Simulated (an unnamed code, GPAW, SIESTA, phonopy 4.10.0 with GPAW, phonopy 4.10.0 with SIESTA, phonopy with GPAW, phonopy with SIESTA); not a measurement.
**AlN (P6_3mc): modes at Γ in several programs**

Is this structure of AlN (P6_3mc) stable at the zone centre, and do the programs agree?

Method: DFT LDA, scalar-relativistic, plane waves, GPAW PAW setups (first level), in GPAW 26.7.0.

Most raw output is cut from this account.

The database entry behind the starting cell differs from later determinations by our own check (inner coordinate u about 0.002 short), so it need not match the best structure at ambient conditions.

**1. Starting point**

Symmetry: P6_3mc, No. 186, hexagonal system. Conventional cell: a = 3.113 Å, b = 3.113 Å, c = 4.981 Å, α = 90.00°, β = 90.00°, γ = 120.00°. Nearest to Al lie 4 N at 1.89 Å. Nearest to N lie 4 Al at 1.89 Å. Farther neighbours and most contacts between anions are not listed.

Structure file:

```cif
data_structure
_symmetry_space_group_name_H-M 'P6_3mc'
_symmetry_Int_Tables_number 186
_cell_length_a 3.1130
_cell_length_b 3.1130
_cell_length_c 4.9810
_cell_angle_alpha 90.000
_cell_angle_beta 90.000
_cell_angle_gamma 120.000
_cell_volume 41.80
loop_
_atom_site_label
_atom_site_type_symbol
_atom_site_symmetry_multiplicity
_atom_site_Wyckoff_symbol
_atom_site_fract_x
_atom_site_fract_y
_atom_site_fract_z
_atom_site_occupancy
Al1 Al 2 b 0.33333 0.66667 0.00000 1
N1 N 2 b 0.33333 0.66667 0.38000 1
```

**2. A first look**

A cheap run with smearing and empty bands tells whether the crystal has a gap, which sets the smearing width and the k meshes later on.

This step: DFT LDA, scalar-relativistic, plane waves, PAW (unnamed code).

File input.yaml:

```yaml
crystal:
  lattice:
    - [3.113, 0.0, 0.0]
    - [-1.5565, 2.695937082, 0.0]
    - [0.0, 0.0, 4.981]
  atoms:
    - { symbol: Al, position: [0.3333333333, 0.6666666667, 0.0] }
    - { symbol: Al, position: [0.6666666667, 0.3333333333, 0.5] }
    - { symbol: "N", position: [0.3333333333, 0.6666666667, 0.38] }
    - { symbol: "N", position: [0.6666666667, 0.3333333333, 0.88] }
kpoints:
  mp_grid: { grid: [6, 6, 4] }
hamiltonian:
  xc: lda
scf:
  occupations: { method: gaussian, width: 0.1 }
output:
  forces: true
  stress: true
  eigenvalues: true
```

Launch:

```bash
$ dft run input.yaml --threads 4 --pin off --max-ram 9216MiB --backend cpu --events-out ev --progress --plain --runs-dir out
```

Wall time 1.4 s (4 threads of Intel Xeon Platinum 8488C (Sapphire Rapids), shared host); peak memory 0.34 GiB; 1.9 s of CPU time.

Numbers from this step:

| Quantity | Value |
| --- | --- |
| pressure | -4.660 GPa |
| gap on the k-mesh | 4.239 eV |
| volume per atom | 10.45 Å³ |

A gap of 4.2 eV opens on this mesh, so the crystal is taken as an insulator; the start stands at -4.7 GPa.

**3. The level's own cell, GPAW LDA**

A level has its own equilibrium cell, which is sought here; levels that aren't relaxed below take the first one's cell. Plane waves don't move with the atoms and converge with the cutoff; the PAW setups add fixed atomic parts.

This step: DFT LDA, scalar-relativistic, plane waves, GPAW PAW setups (GPAW 26.7.0).

File relax.py:

```python
import os
import numpy as np
from ase.io import read, write
from gpaw import GPAW, PW, FermiDirac
from ase.constraints import FixSymmetry
from ase.optimize import BFGS
from ase.filters import FrechetCellFilter

def calculator(label):
    return GPAW(mode=PW(850), xc='LDA', kpts={'size': (9, 9, 4), 'gamma': True}, occupations=FermiDirac(0.01),
                convergence={'forces': 1e-4, 'density': 1e-7}, maxiter=200, txt=label + '.txt')

atoms = read('POSCAR')
atoms.set_constraint(FixSymmetry(atoms, symprec=1e-3))
atoms.calc = calculator('relax')
opt = BFGS(FrechetCellFilter(atoms), trajectory='relax.traj')
if not opt.run(fmax=0.002, steps=80):
    raise RuntimeError('relaxation not converged')
print('cell', atoms.cell.cellpar().round(4), 'volume per atom', round(atoms.get_volume() / len(atoms), 4))
```

File POSCAR:

```
Al N 
 1.0000000000000000
     3.1130000000000000    0.0000000000000000    0.0000000000000000
    -1.5565000000000000    2.6959370819999999    0.0000000000000000
     0.0000000000000000    0.0000000000000000    4.9809999999999999
 Al  N  
   2   2
Direct
  0.3333333333000000  0.6666666667000000  0.0000000000000000
  0.6666666666999999  0.3333333333000000  0.5000000000000000
  0.3333333333000000  0.6666666667000000  0.3799999999999999
  0.6666666666999999  0.3333333333000000  0.8800000000000000
```

Launch:

```bash
$ mpirun -n 4 gpaw python relax.py
```

Step by step:

| step | energy less that of the first step (eV) | largest force (eV/Å) | volume (Å³) |
| --- | --- | --- | --- |
| 1 | 0.0000 | 0.1198 | 41.80 |
| 2 | -0.0027 | 0.0715 | 41.70 |
| 3 | -0.0073 | 0.0762 | 41.25 |
| 4 | -0.0076 | 0.0605 | 41.18 |
| 5 | -0.0078 | 0.0010 | 41.08 |
| 6 | -0.0078 | 0.0012 | 41.08 |
| 7 | -0.0078 | 0.0024 | 41.08 |
| 8 | -0.0078 | 0.0031 | 41.09 |
| 9 | -0.0078 | 0.0024 | 41.08 |
| 10 | -0.0079 | 0.0009 | 41.08 |

| conventional cell, symmetrised | before | after | change |
| --- | --- | --- | --- |
| a (Å) | 3.113 | 3.095 | -0.6 % |
| b (Å) | 3.113 | 3.095 | -0.6 % |
| c (Å) | 4.981 | 4.954 | -0.6 % |
| volume (Å³/atom) | 10.45 | 10.27 | -1.7 % |

Final coordinates:

```cif
data_structure
_symmetry_space_group_name_H-M 'P 1'
_symmetry_Int_Tables_number 1
_cell_length_a 3.0945
_cell_length_b 3.0945
_cell_length_c 4.9536
_cell_angle_alpha 90.000
_cell_angle_beta 90.000
_cell_angle_gamma 120.000
_cell_volume 41.08
loop_
_atom_site_label
_atom_site_type_symbol
_atom_site_fract_x
_atom_site_fract_y
_atom_site_fract_z
_atom_site_occupancy
Al1 Al 0.33333 0.66667 0.99906 1
Al2 Al 0.66667 0.33333 0.49906 1
N3 N 0.33333 0.66667 0.38094 1
N4 N 0.66667 0.33333 0.88094 1
```

Worked out from the results:

- volume per atom: 10.27 Å³

The cutoff is raised for this step, since the stress converges more slowly than the forces and a low one would shrink the cell.

**4. Forces on displaced atoms, GPAW LDA (own cell)**

At the zone centre all cells move alike, so single atoms of the unit cell are moved, by 0.02 Å along the few directions that symmetry leaves unlike.

File forces.py:

```python
import os
import numpy as np
from ase.io import read, write
from gpaw import GPAW, PW, FermiDirac
from glob import glob
from ase.parallel import parprint, world

def calculator(label):
    return GPAW(mode=PW(600), xc='LDA', kpts={'size': (9, 9, 4), 'gamma': True}, occupations=FermiDirac(0.01),
                convergence={'forces': 1e-4, 'density': 1e-7}, maxiter=200, txt=label + '.txt')

forces = []
for name in sorted(glob('POSCAR-*')):
    atoms = read(name, format='vasp')
    atoms.calc = calculator(name.replace('POSCAR', 'disp'))
    forces.append(atoms.get_forces())
    parprint(name, 'energy', round(atoms.get_potential_energy(), 6), 'eV  largest force', round(float(abs(forces[-1]).max()), 5), 'eV/A', flush=True)
if world.rank == 0:
    np.save('forces.npy', np.array(forces))
```

File POSCAR:

```
Al N 
 1.0000000000000000
     3.0945442055807875    0.0000000000000000    0.0000000000000000
    -1.5472721027903937    2.6799538951668964    0.0000000000000000
     0.0000000000000000    0.0000000000000000    4.9535773999999995
 Al  N  
   2   2
Direct
  0.3333333333333333  0.6666666666666666 -0.0009382000000000
  0.6666666666666666  0.3333333333333333  0.4990618000000001
  0.3333333333333333  0.6666666666666666  0.3809382000000001
  0.6666666666666666  0.3333333333333333  0.8809382000000000
```

File displace.py:

```python
import phonopy
from phonopy.interface.calculator import read_crystal_structure, write_supercells_with_displacements

cell, info = read_crystal_structure('POSCAR', interface_mode='vasp')
ph = phonopy.Phonopy(cell, supercell_matrix=[1, 1, 1], primitive_matrix='P')
ph.generate_displacements(distance=0.02)
write_supercells_with_displacements('vasp', ph.supercell, ph.supercells_with_displacements)
ph.save('phonopy_disp.yaml')
print(len(ph.supercells_with_displacements), 'displaced supercells of', len(ph.supercell), 'atoms')
```

Launch:

```bash
$ python displace.py
$ mpirun -n 4 gpaw python forces.py
```

Worked out from the results:

| Quantity | Value |
| --- | --- |
| net force left over, by displaced cell | 0.01322, 0.01322, 0.01422, 0.0099 eV/Å |

The largest force components lie between 0.32 and 0.38 eV/Å. The forces are taken at 600 eV, well under the cutoff of the relaxation, so they carry a larger basis error.

**5. Force constants by phonopy, GPAW LDA (own cell)**

Forces over shifts give the constants, symmetry fills in the rest, and the drift of the forces is removed so that the acoustic modes vanish at Γ.

File phonons.py:

```python
import numpy as np
import phonopy

ph = phonopy.load('phonopy_disp.yaml', produce_fc=False, is_nac=False)
f = np.load('forces.npy')
ph.forces = f - f.mean(axis=1, keepdims=True)
ph.produce_force_constants()
ph.symmetrize_force_constants()
ph.run_qpoints([[0, 0, 0]])
print('THz', np.round(ph.qpoints.frequencies[0], 3))
ph.set_irreps([0, 0, 0], degeneracy_tolerance=0.05)
ph.show_irreps()
```

Launch:

```bash
$ python phonons.py
```

Worked out from the results:

```
highest optical zone-centre mode (no LO-TO term) : 722.3 cm⁻¹
lowest optical zone-centre mode                  : 236.1 cm⁻¹
```

No LO-TO term; unit eigenvectors of the mass-weighted matrix. Modes at Γ, with each element's share of the kinetic energy:

| mode | frequency (cm⁻¹) | Al % | N % |
| --- | --- | --- | --- |
| 1 | 0.0 | 66 | 34 |
| 2 | 0.0 | 66 | 34 |
| 3 | 0.0 | 66 | 34 |
| 4 | 236.0 | 70 | 30 |
| 5 | 236.0 | 70 | 30 |
| 6 | 555.2 | 100 | 0 |
| 7 | 624.7 | 34 | 66 |
| 8 | 670.2 | 30 | 70 |
| 9 | 670.2 | 30 | 70 |
| 10 | 682.4 | 34 | 66 |
| 11 | 682.4 | 34 | 66 |
| 12 | 722.3 | 0 | 100 |

Displacements in mode 5 (236.0 cm⁻¹), the largest set to 1:
```
Al1  0.00 -1.00  0.00
Al2  0.00  1.00  0.00
N3   0.00  0.90  0.00
N4   0.00 -0.90  0.00
```

Displacements in mode 7 (624.7 cm⁻¹), the largest set to 1:
```
Al1  0.00  0.00 -0.52
Al2  0.00  0.00 -0.52
N3   0.00  0.00  1.00
N4   0.00  0.00  1.00
```

The lowest optical mode at Γ lies at 236 cm⁻¹.

**6. Relaxing the cell, SIESTA LDA DZP**

A level has its own equilibrium cell, which is sought here; levels that aren't relaxed below take the first one's cell. Strictly confined atomic orbitals (DZP) keep the basis small; forces then carry an error of the basis and a ripple from the real-space grid.

This step: DFT LDA, numerical atomic orbitals (DZP), PseudoDojo norm-conserving pseudopotentials converted to PSML (SIESTA 5.4.2).

File relax.py:

```python
import os
import numpy as np
from ase.io import read, write
from ase.units import Rydberg
from ase.calculators.siesta import Siesta
from ase.calculators.siesta.parameters import Species
from ase.constraints import FixSymmetry
from ase.optimize import BFGS
from ase.filters import FrechetCellFilter

def calculator(label):
    return Siesta(label='siesta', directory=label, command='mpirun -n 4 siesta < PREFIX.fdf > PREFIX.out', xc='PW92', basis_set='DZP',
                  energy_shift=0.005 * Rydberg, mesh_cutoff=800 * Rydberg, spin='non-polarized', pseudo_path=os.path.abspath('pseudo'), symlink_pseudos=True,
                  species=[Species(symbol=e, basis_set='DZP', pseudopotential=e + '.psml') for e in ['Al', 'N']],
                  fdf_arguments={'kgrid.MonkhorstPack': ['9 0 0 0.0', '0 9 0 0.0', '0 0 4 0.0'], 'SCF.DM.Tolerance': 1e-6, 'MaxSCFIterations': 200, 'SCF.MustConverge': True,
                                 'ElectronicTemperature': '0.01 eV', 'SCF.Mixer.Weight': 0.2, 'SCF.Mixer.History': 8, 'Diag.ParallelOverK': True,
                                 'Grid.CellSampling': ['0.5 0.5 0.0', '0.5 0.0 0.5', '0.0 0.5 0.5']})

atoms = read('POSCAR')
atoms.set_constraint(FixSymmetry(atoms, symprec=1e-3))
atoms.calc = calculator('relax')
opt = BFGS(FrechetCellFilter(atoms), trajectory='relax.traj')
if not opt.run(fmax=0.002, steps=80):
    raise RuntimeError('relaxation not converged')
print('cell', atoms.cell.cellpar().round(4), 'volume per atom', round(atoms.get_volume() / len(atoms), 4))
```

POSCAR is that of step 4.

Launch:

```bash
$ python relax.py
```

The steps of the relaxation:

| step | energy less that of the first step (eV) | largest force (eV/Å) | volume (Å³) |
| --- | --- | --- | --- |
| 1 | 0.0000 | 0.0119 | 41.08 |
| 2 | -0.0001 | 0.0080 | 41.07 |
| 3 | -0.0002 | 0.0081 | 40.98 |
| 4 | -0.0002 | 0.0051 | 40.98 |
| 5 | -0.0002 | 0.0021 | 40.97 |
| 6 | -0.0002 | 0.0027 | 40.97 |
| 7 | -0.0002 | 0.0032 | 40.98 |
| 8 | -0.0002 | 0.0015 | 40.98 |

| conventional cell, symmetrised | before | after | change |
| --- | --- | --- | --- |
| a (Å) | 3.095 | 3.091 | -0.1 % |
| b (Å) | 3.095 | 3.091 | -0.1 % |
| c (Å) | 4.954 | 4.953 | -0.0 % |
| volume (Å³/atom) | 10.27 | 10.24 | -0.3 % |

Final coordinates:

```xyz
4
Lattice="3.0907 0.0000 0.0000 -1.5453 2.6766 0.0000 0.0000 0.0000 4.9533" Properties=species:S:1:pos:R:3 pbc="T T T"
Al    0.0000    1.7844   -0.0037
Al    1.5453    0.8922    2.4730
N     0.0000    1.7844    1.8860
N     1.5453    0.8922    4.3627
```

Numbers from this step:

```
volume per atom : 10.24 Å³
```

Its volume is 0.3 % below that of the first level.

**7. Forces on displaced atoms, SIESTA LDA DZP (own cell)**

File forces.py:

```python
import os
import numpy as np
from ase.io import read, write
from ase.units import Rydberg
from ase.calculators.siesta import Siesta
from ase.calculators.siesta.parameters import Species
from glob import glob

def calculator(label):
    return Siesta(label='siesta', directory=label, command='mpirun -n 4 siesta < PREFIX.fdf > PREFIX.out', xc='PW92', basis_set='DZP',
                  energy_shift=0.005 * Rydberg, mesh_cutoff=800 * Rydberg, spin='non-polarized', pseudo_path=os.path.abspath('pseudo'), symlink_pseudos=True,
                  species=[Species(symbol=e, basis_set='DZP', pseudopotential=e + '.psml') for e in ['Al', 'N']],
                  fdf_arguments={'kgrid.MonkhorstPack': ['9 0 0 0.0', '0 9 0 0.0', '0 0 4 0.0'], 'SCF.DM.Tolerance': 1e-6, 'MaxSCFIterations': 200, 'SCF.MustConverge': True,
                                 'ElectronicTemperature': '0.01 eV', 'SCF.Mixer.Weight': 0.2, 'SCF.Mixer.History': 8, 'Diag.ParallelOverK': True,
                                 'Grid.CellSampling': ['0.5 0.5 0.0', '0.5 0.0 0.5', '0.0 0.5 0.5']})

forces = []
for name in sorted(glob('POSCAR-*')):
    atoms = read(name, format='vasp')
    atoms.calc = calculator(name.replace('POSCAR', 'disp'))
    forces.append(atoms.get_forces())
    print(name, 'energy', round(atoms.get_potential_energy(), 6), 'eV  largest force', round(float(abs(forces[-1]).max()), 5), 'eV/A', flush=True)
np.save('forces.npy', np.array(forces))
```

File POSCAR:

```
Al N 
 1.0000000000000000
     3.0906887907669902    0.0000000000000000    0.0000000000000000
    -1.5453443953834951    2.6766150079960207    0.0000000000000000
     0.0000000000000000    0.0000000000000000    4.9533417999999996
 Al  N  
   2   2
Direct
  0.3333333333333334  0.6666666666666666 -0.0007417000000001
  0.6666666666666667  0.3333333333333333  0.4992583000000000
  0.3333333333333334  0.6666666666666666  0.3807594000000000
  0.6666666666666667  0.3333333333333333  0.8807594000000000
```

displace.py is that of step 4.

Launch:

```bash
$ python displace.py
$ python forces.py
```

Numbers from this step:

```
net force left over, by displaced cell : 2.80e-4, 3.30e-4, 8.00e-5, 1.10e-4 eV/Å
```

The largest force components lie between 0.34 and 0.38 eV/Å.

**8. From forces to phonons, SIESTA LDA DZP (own cell)**

phonons.py is that of step 5.

Launch:

```bash
$ python phonons.py
```

Worked out from the results:

```yaml
highest_optical_zone_centre_mode_no_lo_to_term: 730.6 cm⁻¹
lowest_optical_zone_centre_mode: 237 cm⁻¹
```

No LO-TO term; unit eigenvectors of the mass-weighted matrix. Modes at Γ, with each element's share of the kinetic energy:

| mode | frequency (cm⁻¹) | Al % | N % |
| --- | --- | --- | --- |
| 1 | 0.0 | 66 | 34 |
| 2 | 0.0 | 66 | 34 |
| 3 | 0.0 | 66 | 34 |
| 4 | 237.0 | 71 | 29 |
| 5 | 237.0 | 71 | 29 |
| 6 | 553.8 | 100 | 0 |
| 7 | 628.7 | 34 | 66 |
| 8 | 673.4 | 29 | 71 |
| 9 | 673.4 | 29 | 71 |
| 10 | 682.5 | 34 | 66 |
| 11 | 682.5 | 34 | 66 |
| 12 | 730.6 | 0 | 100 |

The highest optical mode goes from 722 cm⁻¹ in the first level to 731 cm⁻¹, in a cell 0.3 % smaller, which alone would push it that way.

**9. Side by side: GPAW LDA 600 (own cell) and SIESTA LDA DZP (own cell)**

Modes are matched by rank at each shared wavevector, so modes of unlike symmetry can be paired where their order differs.

Numbers from this step:

```yaml
root_mean_square_difference: 3.47 cm⁻¹
largest_difference: 8.31 cm⁻¹
```

Mode numbers are those of the first run; the acoustic modes at Γ are left out. Frequencies side by side, by row:

| q (reciprocal lattice) | mode | GPAW LDA 600 (own cell) (cm⁻¹) | SIESTA LDA DZP (own cell) (cm⁻¹) |
| --- | --- | --- | --- |
| 0 0 0 | 4 | 236.1 | 237 |
| 0 0 0 | 5 | 236.1 | 237 |
| 0 0 0 | 6 | 555.2 | 553.8 |
| 0 0 0 | 7 | 624.7 | 628.7 |
| 0 0 0 | 8 | 670.2 | 673.4 |
| 0 0 0 | 9 | 670.2 | 673.4 |
| 0 0 0 | 10 | 682.4 | 682.5 |
| 0 0 0 | 11 | 682.4 | 682.5 |
| 0 0 0 | 12 | 722.3 | 730.6 |

The largest difference on the solved modes is 8.3 cm⁻¹, 1.2 % of the first level's highest frequency, between 722 and 731 cm⁻¹ as paired by rank.

**10. All levels side by side**

Results are set side by side.

Optical modes at the zone centre, no LO-TO term. Levels:

| level | volume (Å³/atom) | highest (cm⁻¹) | median (cm⁻¹) | lowest optical (cm⁻¹) | imaginary modes |
| --- | --- | --- | --- | --- | --- |
| GPAW LDA 600 (own cell) | 10.27 | 722.3 | 670.2 | 236.1 | 0 |
| SIESTA LDA DZP (own cell) | 10.24 | 730.6 | 673.4 | 237 | 0 |

The highest mode spans 722.3 to 730.6 cm⁻¹ over the rows.

**11. Outcome**

- space group after relaxation: P6_3mc
- highest and lowest optical mode, GPAW LDA 600 (own cell): 722 and 236 cm⁻¹
- highest and lowest optical mode, SIESTA LDA DZP (own cell): 731 and 237 cm⁻¹
- highest optical zone-centre mode (no LO-TO term) (first level): 722.3 cm⁻¹

What this shows: With GPAW LDA the optical modes of AlN at the zone centre run from 236 to 722 cm⁻¹, so it is stable at Γ. Without the LO-TO term the highest polar mode is the transverse one. Each in its own relaxed cell, SIESTA LDA DZP misses GPAW LDA 600 by 0.48 % of its highest frequency (root mean square). Where modes are paired by rank, a crossing of modes can hide larger changes than these shares show. No row of the table has an imaginary mode at the zone centre; other wavevectors were not solved. No LO-TO term was added to the displaced-cell results, so polar modes near Γ lack their splitting. These are harmonic frequencies at zero temperature: anharmonic shifts and linewidths and thermal expansion are left out.

[Host names and launcher messages were left out of these logs when they were recorded.]

[Logs are printed without paths, hosts, clocks, repeated set-up lines and the standing remarks that a program may print on its own settings, such as how far it seeks lower states.]

[Hosts, paths, dates, database ids (printed as entryN), source tags and the programs' standing remarks are cut or masked in the printed files.]
